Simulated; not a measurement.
# Screening in Cs2TlCoF6 (Fm-3m)

Aim: the electronic dielectric constant of Cs2TlCoF6 (Fm-3m) by perturbation theory, a sum over states and the RPA step of G0W0.

Main program and level: unnamed code; linear response on PBE, plane waves, PAW.

Most raw output is cut from this account.

In doubt: one-shot GW on d or f shells is unsure (step 4), so the values of those runs are not to be relied on.

## (1) Set-up

The structure is cubic, space group Fm-3m (No. 225). Conventional cell: a = 9.183 Å, b = 9.183 Å, c = 9.183 Å, α = 90.00°, β = 90.00°, γ = 90.00°. Cs has 12 F at 3.27 Å nearest. Tl has 6 F at 2.70 Å nearest. Nearest to Co lie 6 F at 1.89 Å. Nearest to F lie 1 Co at 1.89 Å and 1 Tl at 2.70 Å and 4 Cs at 3.27 Å. Farther neighbours and most contacts between anions are not listed.

The cell and positions are those that the Materials Project relaxed with its own functionals (PBE, PBE+U or r2SCAN), kept fixed. Spin-orbit coupling is left out unless a step names it.

## (2) Response to a homogeneous field

The response to a uniform field gives ε∞, a yardstick for the screening that GW builds on its mesh.

This step: dielectric response by perturbation theory, PBE, plane waves, PAW; PAW set soft_1.

File input.yaml:

```yaml
crystal:
  lattice:
    - [0.0, 4.5913357458, 4.5913357458]
    - [4.5913357458, 0.0, 4.5913357458]
    - [4.5913357458, 4.5913357458, 0.0]
  atoms:
    - { symbol: Cs, position: [0.25, 0.25, 0.25] }
    - { symbol: Cs, position: [0.75, 0.75, 0.75] }
    - { symbol: Tl, position: [0.5, 0.5, 0.5] }
    - { symbol: Co, position: [0.0, 0.0, 0.0] }
    - { symbol: F, position: [0.206089, 0.206089, 0.793911] }
    - { symbol: F, position: [0.206089, 0.793911, 0.793911] }
    - { symbol: F, position: [0.793911, 0.793911, 0.206089] }
    - { symbol: F, position: [0.206089, 0.793911, 0.206089] }
    - { symbol: F, position: [0.793911, 0.206089, 0.793911] }
    - { symbol: F, position: [0.793911, 0.206089, 0.206089] }
kpoints:
  mp_grid: { grid: [4, 4, 4] }
hamiltonian:
  xc: pbe
  pseudopotentials: { kind: paw, paw: { folder: soft_1 } }
scf:
  occupations: { method: fixed }
dielectric: {}
```

Launch:

```console
$ dft run input.yaml --threads 2 --pin off --max-ram 92160MiB --backend cuda --events-out ev --progress --plain --runs-dir out --devices 1 --max-vram 13GiB
```

It took 40 s on 1 × NVIDIA H100 80GB HBM3 (shared by 6 runs) with 2 threads of AMD EPYC 7R13 (Zen 3), shared host; peak memory 1.7 GiB; 53 s of CPU time.

This step gave:

```yaml
stated_error_of_eps_infinity: 0.0098
```

One over ε∞ averages 0.31, somewhat over the quarter of exact exchange in PBE0.

High-frequency dielectric tensor:

```
3.22 0.00 0.00
0.00 3.22 0.00
0.00 0.00 3.22
```

Born effective charge (e), principal values of the symmetric part by kind of site:

| atom | atoms with these values | low | middle | high | mean |
| --- | --- | --- | --- | --- | --- |
| Cs1 | 2 | 1.37 | 1.37 | 1.37 | 1.37 |
| Tl3 | 1 | 1.85 | 1.85 | 1.85 | 1.85 |
| Co4 | 1 | 2.86 | 2.86 | 2.86 | 2.86 |
| F5 | 6 | -2.34 | -0.69 | -0.69 | -1.24 |

In full for Cs1:

```
1.37 0.00 0.00
0.00 1.37 0.00
0.00 0.00 1.37
```

## (3) Independent-particle spectrum

The independent-particle spectrum shows where the oscillator strength lies, before excitons and local fields.

This step: independent-particle optics on PBE, plane waves, PAW; PAW set soft_1.

Changes to input.yaml since step 2:

```diff
@@ -23,2 +23,4 @@
   occupations: { method: fixed }
-dielectric: {}
+  n_extra_bands: 132
+output:
+  optics: { e_range: [0, 25], de: 0.1, sigma: 0.2 }
```

Wall time 18 s (1 × NVIDIA H100 80GB HBM3 (shared by 6 runs) with 2 threads); peak memory 1.8 GiB.

Numbers from this step:

| Property | Result |
| --- | --- |
| ε∞ without local fields (xx, yy, zz) | 3.558, 3.558, 3.558 |
| electrons in the f-sum (xx, yy, zz) | 58.41, 58.41, 58.41 |
| bands in the explicit sum (the static value is completed to all bands) | 177 |

The sum gives ε∞ = 3.56 without local fields.

The ε₂, xx=yy=zz has structure finer than the step of the table below, so its rows give means over 1 eV, whole bins alone (the curve runs from 0 to 25 eV). Peaks (eV: height): 3.3: 5.13, 6.1: 3.20, 11.2: 2.36, 13.4: 2.94, 15.0: 4.35, 16.4: 2.41.

Independent particles, no local fields, Gaussian width 0.2 eV. ε₂, xx=yy=zz against photon energy; means over each step:

```csv
photon energy (eV),"ε₂, xx=yy=zz"
1,0.0151
2,0.0200
3,2.33
4,1.57
5,0.469
6,2.80
7,2.12
8,0.623
9,1.03
10,1.46
11,2.00
12,1.86
13,2.10
14,2.46
15,3.67
16,2.03
17,1.54
18,0.779
19,0.744
20,0.572
21,0.671
22,0.701
23,0.659
24,0.389
```

The loss function, xx=yy=zz has structure finer than the step of the table below, so its rows give means over 0.5 eV, whole bins alone (the curve runs from 0 to 25 eV). Peaks (eV: height): 3.80: 0.465, 7.40: 0.593, 15.90: 0.597, 18.40: 1.44, 19.80: 1.42, 21.60: 0.980, 23.50: 1.31.

Independent particles, no local fields, Gaussian width 0.2 eV. Loss function, xx=yy=zz against photon energy; means over each step:

photon energy (eV), loss function, xx=yy=zz and a bar:
```
      0.5       0.00 
      1.0       0.00 
      1.5       0.00 
      2.0       0.00 
      2.5       0.00 
      3.0       0.04 #
      3.5       0.23 #####
      4.0       0.23 #####
      4.5       0.15 ###
      5.0       0.03 #
      5.5       0.06 #
      6.0       0.17 ####
      6.5       0.25 #####
      7.0       0.31 #######
      7.5       0.45 ##########
      8.0       0.20 ####
      8.5       0.09 ##
      9.0       0.14 ###
      9.5       0.15 ###
     10.0       0.14 ###
     10.5       0.19 ####
     11.0       0.19 ####
     11.5       0.25 #####
     12.0       0.31 #######
     12.5       0.24 #####
     13.0       0.19 ####
     13.5       0.26 ######
     14.0       0.26 ######
     14.5       0.23 #####
     15.0       0.23 #####
     15.5       0.37 ########
     16.0       0.53 ############
     16.5       0.42 #########
     17.0       0.59 #############
     17.5       0.92 ####################
     18.0       1.30 ############################
     18.5       1.38 ##############################
     19.0       1.09 ########################
     19.5       1.24 ###########################
     20.0       1.26 ###########################
     20.5       0.95 ####################
     21.0       0.71 ###############
     21.5       0.94 ####################
     22.0       0.80 #################
     22.5       0.88 ###################
     23.0       1.19 ##########################
     23.5       1.25 ###########################
     24.0       0.94 ####################
     24.5       0.68 ###############
```

## (4) RPA screening from the G0W0 run

Now the one-shot GW correction: screening in the RPA, then the self-energy of the levels asked for. This step takes PAW set soft_1 files.

This step: G0W0 on PBE, plane waves, PAW; PAW set soft_1.

Changes to input.yaml since step 3:

```diff
@@ -23,4 +23,7 @@
   occupations: { method: fixed }
-  n_extra_bands: 132
-output:
-  optics: { e_range: [0, 25], de: 0.1, sigma: 0.2 }
+gw:
+  n_empty_bands: 1061
+  ecut_chi: 180.0
+  qp_bands: [v3, c3]
+  qp_kpoints: band_edges
+  screening: { model: contour_deformation }
```

Elapsed: 73 s, on 1 × NVIDIA H100 80GB HBM3 (shared by 6 runs) with 2 threads; peak memory 3.8 GiB.

This step gave:

```yaml
bands_summed: 1106
rpa_eps_infinity_on_this_mesh_eigenvalues: 3.066, 3.066, 3.066
plane_waves_in_the_screening_matrix: 1067
g0w0_gap_on_the_mesh: 3.535 eV
k_of_the_valence_top: 0, -0.5, -0.5
k_of_the_conduction_bottom: 0, 0.25, -0.25
starting_gap_on_the_mesh: 1.335 eV
least_direct_g0w0_gap_on_the_computed_points: 3.549 eV
```

The gap on the mesh goes from 1.33 eV to 3.53 eV, a correction of +2.20 eV. The program marks an edge row as in doubt. Between the two edge states, bare exchange in place of the xc potential would open the gap by 17.35 eV, and correlation takes back 15.15 eV.

Mean over the mesh in bins of 0.25 1/Å. The static inverse dielectric function, diagonal by length of q+G:

length of q+G (Å⁻¹), static inverse dielectric function, diagonal and a bar from the least value:
```
     0.32      0.358 
     0.55      0.402 ##
     0.78      0.452 #####
     1.01      0.506 #######
     1.26      0.558 ##########
     1.50      0.607 ############
     1.76      0.658 ##############
     2.01      0.705 #################
     2.24      0.746 ###################
     2.49      0.785 ####################
     2.75      0.818 ######################
     3.00      0.845 #######################
     3.25      0.866 ########################
     3.49      0.884 #########################
     3.74      0.900 ##########################
     4.00      0.913 ###########################
     4.25      0.925 ###########################
     4.51      0.935 ############################
     4.76      0.944 ############################
     5.00      0.951 ############################
     5.25      0.958 #############################
     5.51      0.964 #############################
     5.76      0.969 #############################
     6.00      0.973 ##############################
     6.25      0.977 ##############################
     6.51      0.981 ##############################
     6.76      0.984 ##############################
```

## (5) The values together

Times are wall times on 1 × NVIDIA H100 80GB HBM3 (shared by 6 runs) with 2 threads of AMD EPYC 7R13 (Zen 3), shared host, good to a factor of about two.

```csv
method,mesh,"ε∞, low",middle,high,mean,time
perturbation theory (local fields and xc kernel),4×4×4 (response on 64 points),3.22,3.22,3.22,3.22,40 s
sum over states (no local fields),4×4×4,3.56,3.56,3.56,3.56,18 s
"RPA with local fields, on the GW mesh",4×4×4,3.07,3.07,3.07,3.07,73 s
```

## (6) Outcome

* perturbation theory (local fields and xc kernel): 3.22, 3.22, 3.22
* sum over states (no local fields): 3.56, 3.56, 3.56
* RPA with local fields, on the GW mesh: 3.07, 3.07, 3.07

What this shows: Mean Born effective charge: Cs1 1.37, Tl3 1.85, Co4 2.86, F5 -1.24 e. The most distinct maxima of the ε₂, xx=yy=zz lie at 3.3, 6.1, 13.4, 15.0 and 16.4 eV, the highest at 3.3 eV. The most distinct maxima of the loss function, xx=yy=zz lie at 15.9, 18.4, 19.8, 21.6 and 23.5 eV, the highest at 18.4 eV. The sum without local fields gives 3.56 in the mean against 3.22 by perturbation theory; local fields lower ε∞ and the xc kernel gives part of it back, though the sum also carries the error of its own mesh. The RPA values on the 4×4×4 mesh average 0.95 times those of perturbation theory (means 3.07 and 3.22). Without the xc kernel RPA should lie a little lower, as the mean does. Ions are clamped, so the lattice part of the static constant is not in these numbers.

[Paths, hosts, dates, memory and timing lines, banners, echoed tables and standing remarks are left out of the program output.]

[Logs are printed without paths, hosts, clocks, repeated set-up lines and the standing remarks that a program may print on its own settings, such as how far it seeks lower states.]

[Runs of the session that timed out or met a known fault of the program may be left out.]

[Cells called generated may have been cut or substituted from an entry of the Crystallography Open Database or the Materials Project.]

[Hosts, paths, dates, database ids (printed as entryN), source tags and the programs' standing remarks are cut or masked in the printed files.]
